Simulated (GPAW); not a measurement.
# RPA correlation energy of cubic silicon carbide: extrapolating the response cutoff and reading its slope

Silicon carbide exists in many stackings of the same Si–C layers, and their energies lie very close together. The random-phase approximation (RPA) is attractive for comparing them, but its correlation energy converges slowly with the response cutoff $E_c$, the highest kinetic energy of the plane waves that describe the density response. This exercise concerns the cubic zincblende form, with one silicon and one carbon atom in the cell. From runs at five cutoffs, what is the limit of infinite cutoff, what energy is expected at 300 eV, and what does the rate of approach say about the electron density? The 300 eV run was kept out of the fit to serve as a test.

| quantity | symbol | value | unit | origin |
| --- | --- | --- | --- | --- |
| response cutoff of the withheld run | $E_c^*$ | 300 | eV | setting of the series |
| volume of the cell | $V$ | 20.69 | Å³ | from the cell |
| next to highest fitted cutoff | $E_{c,1}$ | 240 | eV | setting of the series |
| highest fitted cutoff | $E_{c,2}$ | 270 | eV | setting of the series |
| energy there (from the table) | $E_1$ | −12.325 | eV | computed [1] |
| energy there (from the table) | $E_2$ | −12.453 | eV | computed [1] |
| valence electrons in the cell | $N_e$ | 8 | – | computed [2] |

[1] Computed: GPAW 26.7.0, EXX+RPA on PBE, plane waves, PAW.

[2] Computed: GPAW 26.7.0, DFT, PBE, plane waves, PAW.

Constants: $E_h$ = 27.211 eV; $a_B$ = 0.52918 Å.

The student received the fitted runs with the cutoff variable $X$ already worked out, and had to find its value at 300 eV.

Fitted runs; u = X less its mean, w = E less its mean; the sums of the last two columns are S_xx and S_xy (computed: GPAW 26.7.0, EXX+RPA on PBE, plane waves, PAW):

| E_c (eV) | X | E (eV) | u | w | u² | u·w |
| --- | --- | --- | --- | --- | --- | --- |
| 150.0 | 5.4433 | −11.534 | 1.88054 | 0.5408 | 3.5364 | 1.0170 |
| 180.0 | 4.1409 | −11.905 | 0.57814 | 0.1698 | 0.3342 | 0.0982 |
| 210.0 | 3.2860 | −12.157 | −0.27676 | −0.0822 | 0.0766 | 0.0227 |
| 240.0 | 2.6896 | −12.325 | −0.87316 | −0.2502 | 0.7624 | 0.2185 |
| 270.0 | 2.2540 | −12.453 | −1.30876 | −0.3782 | 1.7129 | 0.4950 |
| sum | 17.8138 | −60.374 |  |  | 6.4225 | 1.8514 |
| mean | 3.56276 | −12.0748 |  |  |  |  |

## Student's solution (contains a mistake)

The energy is a straight line in $X$. Least squares give the slope and the intercept:

$$b=\frac{S_{xy}}{S_{xx}}=\frac{1.8514}{6.4225}=0.2883\ \text{eV}$$

$$E_\infty=\bar E-b\bar X=-12.0748-0.2883\times3.56276=-13.1019\ \text{eV}$$

The missing energy dies away with the largest momentum kept, and this momentum goes as the root of the cutoff. At 300 eV, with a factor of 100 taken out to match the size of the column,

$$X^*=\frac{10^4\times300^{-0.5}}{100}=5.774$$

On the line this gives a correlation energy of about −11 eV.

## Tutor: a variable that runs the wrong way

The fit is right, but the value of $X^*$ is not. Down the table $X$ falls as the cutoff rises, so the entry for 300 eV must be smaller than 2.2540. Yours is larger than the 5.4433 of the lowest cutoff, and it puts the predicted energy above every computed one, although the energies fall steadily.

The factor of 100 was a second warning, since the column needs no such repair. Had you plotted all five runs against $E_c^{-1/2}$, they would have bent strongly. The momentum does go as the root of the cutoff, but the missing energy goes as the inverse cube of the momentum.

## Two electrons scattered to high momentum

The RPA correlation energy, in Hartree atomic units, is

$$E=\int_0^\infty\frac{d\omega}{2\pi}\,\mathrm{Tr}\left[\ln(1-\chi_0v)+\chi_0v\right]$$

Here $\chi_0$ is the response of independent electrons at imaginary frequency and $v=4\pi/q^2$ is the Coulomb interaction. At large momentum transfer $q$ the product $\chi_0v$ is small. The first approximation keeps only its square, the second-order ring.

The second approximation neglects the electrons' initial momenta beside $q$. For a uniform gas of density $n$ this gives

$$\chi_0(q,i\omega)=-\frac{nq^2}{\omega^2+q^4/4}$$

The frequency integral then describes two electrons thrown into plane waves $q$ and $-q$ at a cost of $q^2$. The part beyond the cutoff momentum $q_c$ is

$$\Delta E=-\frac V2n^2\int_{q>q_c}\frac{d^3q}{(2\pi)^3}\frac{(4\pi/q^2)^2}{q^2}=-\frac43\frac{n^2V}{q_c^3}$$

A truncated calculation lacks this negative part. With $q_c^2=2E_c$,

$$E(E_c)=E_\infty+A\,E_c^{-3/2},\qquad A=\frac43\frac{n^2V}{2^{3/2}}$$

In a crystal, high-momentum scattering is a short-range event that samples the density where both electrons meet. The third approximation therefore replaces $n^2$ by the cell average of $n(\mathbf r)^2$. The proper variable is $X=10^4(E_c/\text{eV})^{-3/2}$.

## The fitted line and its scatter

Your line leaves these residuals:

Residuals of the line, E less (intercept + slope × X) (arithmetic):

| X | E | line | residual |
| --- | --- | --- | --- |
| 5.4433 | −11.534 | −11.5326 | −0.0014 |
| 4.1409 | −11.905 | −11.9081 | 0.0031 |
| 3.2860 | −12.157 | −12.1545 | −0.0025 |
| 2.6896 | −12.325 | −12.3265 | 0.0015 |
| 2.2540 | −12.453 | −12.4521 | −0.0009 |

Square the residuals, add them, divide by $5-2=3$ and take the root. The scatter is $s=0.0026$ eV.

## The energy expected at 300 eV

With the correct exponent,

$$X^*=10^4\times300^{-3/2}=1.925$$

$$E^*=-13.1019+0.2883\times1.925=-12.547\ \text{eV}$$

The energy still missing at this cutoff is

$$E^*-E_\infty=0.2883\times1.925=0.555\ \text{eV}$$

The new point lies outside the fitted range, so an error of the slope is magnified by the distance from the centre of the data. The standard error of the prediction is

$$\sigma_{\rm pred}=s\sqrt{1+\frac15+\frac{(X^*-\bar X)^2}{S_{xx}}}=0.0026\sqrt{1+\frac15+\frac{(1.925-3.56276)^2}{6.4225}}=0.0033\ \text{eV}$$

The scatter of computed energies is misfit and rounding, not random error, so this figure is a guide without a confidence level.

## A slower approach as a rival

To see how much rests on the exponent, draw $E_{\infty,1/E}+B/E_c$ through the two highest fitted cutoffs:

$$B=\frac{-12.325+12.453}{1/240-1/270}=\frac{0.1280}{4.630\times10^{-4}}=276.5\ \text{eV}^2$$

$$E^*_{1/E}=-12.453-276.5\left(\frac1{270}-\frac1{300}\right)=-12.555\ \text{eV}$$

$$E_{\infty,1/E}=-12.453-\frac{276.5}{270}=-13.48\ \text{eV}$$

## The slope of a uniform valence gas

Spread the eight valence electrons evenly, so that $n^2V=N_e^2/V$. The cell volume is $20.69/0.52918^3=139.6$ cubic Bohr radii. Since $A$ has the unit Hartree$^{5/2}$, it is converted with $E_h^{5/2}$, and $10^{-4}$ undoes the scaling of $X$:

$$b_{\rm unif}=\frac43\,\frac{8^2}{139.6}\,\frac{27.211^{5/2}}{2^{3/2}}\times10^{-4}=0.0835\ \text{eV}$$

| step | symbol | value | unit |
| --- | --- | --- | --- |
| slope in X | $b$ | 0.2883 | eV |
| complete-basis limit, the intercept | $E_\infty$ | −13.1019 | eV |
| scatter about the line | $s$ | 0.0026 | eV |
| X at the withheld cutoff | $X^*$ | 1.925 | – |
| predicted correlation energy | $E^*$ | −12.547 | eV |
| standard error of a prediction at the withheld row | $\sigma_{\rm pred}$ | 0.0033 | eV |
| energy still missing at that cutoff | $E^*-E_\infty$ | 0.555 | eV |
| slope of the 1/E_c rival through the two highest fitted rows | $B$ | 276.5 | eV² |
| its prediction at the withheld cutoff | $E^*_{1/E}$ | −12.555 | eV |
| its limit | $E_{\infty,1/E}$ | −13.48 | eV |
| slope in X that a uniform gas of the mean valence density would give | $b_{\rm unif}$ | 0.0835 | eV |

## What the test supports

| quantity | model | reference value | unit | model less reference |
| --- | --- | --- | --- | --- |
| correlation energy at the withheld cutoff, E^(−3/2) line | −12.547 | −12.542 (a) | eV | −0.0050 |
| the same, 1/E_c rival | −12.555 | −12.542 (a) | eV | −0.013 |
| slope of a uniform gas, against the fitted slope | 0.0835 | 0.288 (b) | eV | −0.204 (−71 %) |
| limit, against the program's own line through the four highest cutoffs, the withheld one included | −13.1019 | −13.09 (c) | eV | −0.012 |

(a) Full calculation of the withheld cutoff, by GPAW 26.7.0, EXX+RPA on PBE, plane waves, PAW.

(b) The fit above.

(c) Full calculation, as in [1].

The reference at 300 eV is a full RPA calculation with the same method. The line lies 0.005 eV too low, between one and two standard errors of prediction. Both end rows of the fit lie below the line, which might suggest a smooth curvature. Such a curvature would put the next energy below the line too, yet it lies above. The residuals alternate in sign, which fits better with shells of plane waves entering in steps as the cutoff rises; that cause is a conjecture.

The limit is −13.10 eV per cell. The program's own line, through the four highest cutoffs including 300 eV, gives −13.09 eV. The two lines share three rows, so their closeness says little about how firmly the data fix the limit. Lines through only two neighbouring rows are a harder test. Leave off the minus signs of the energies. Between 180 and 210 eV the energy changes by 12.157 − 11.905 = 0.252 and X by 4.1409 − 3.2860 = 0.8549, so the limit is 12.157 + 3.2860 × 0.252 / 0.8549 = 13.126. Between 270 and 300 eV the changes are 12.542 − 12.453 = 0.089 and 2.2540 − 1.925 = 0.329, and the limit is 12.542 + 1.925 × 0.089 / 0.329 = 13.063. The other neighbouring pairs fall between these two, which differ by 13.126 − 13.063 = 0.063 eV. The long extrapolation magnifies small unevenness in the energies. The second decimal of −13.10 eV is therefore not secure, even if the law itself is right.

The rival misses the test by 0.013 eV, although it is drawn through the two rows nearest to the test; a line in $1/E_c$ fitted to all five rows would miss by more. Its limit lies 0.38 eV below that of the main law. One step in cutoff is a weak test of the exponent. The case for $-3/2$ rests mainly on the derivation, and the fitted rows support it, since they bend when plotted against $1/E_c$. The series also has only one k mesh, a coarse one. Its error is expected to shift all rows nearly alike, and so to affect the limit more than the slope, but these rows can show neither that nor the size of the shift.

## What the slope says about the density

The fitted slope is about 3.5 times that of the uniform gas. An excess is expected, because the mean of $n^2$ is never below the square of the mean. If the electrons filled only a fraction $f$ of the cell evenly, the mean of $n^2$ would grow by $1/f$; the slope would then correspond to $f\approx0.3$. This agrees in kind with the polar bond of SiC, whose valence charge gathers towards carbon.

The figure is no measurement of the density. The number of bands was raised together with the cutoff, so the slope reflects both truncations. The law also needs $q_c$ to be large beside the momenta already present in the valence states. Compact shells delay that regime, and carbon's 2p shell is compact because no inner p shell lies beneath it.

## A neighbouring quantity: the slope in a hexagonal stacking

The same law gives the slope per Si–C pair in a hexagonal polytype. The bonds are nearly the same there, so the average of $n^2$, and with it the missing energy per pair, should be nearly the same too. Comparing the two slopes would test whether the tail is set by the immediate surroundings of the electrons. If it is, the missing parts largely cancel, and the energy difference between the stackings converges much faster than either total.

Wall times in the study that this comes from, which may hold more runs than are used here (GPAW, PBE, SiC, 2 atoms, cutoff 720 eV), all on 4 MPI ranks of Arm Neoverse V1, shared host:

| run | k-mesh | wall time |
| --- | --- | --- |
| SCF | 10×10×10 | 5.4 s |
| whole script | 6×6×6 | 5.4 min |

[Starting structures of one or more of these runs were taken from the Crystallography Open Database.]
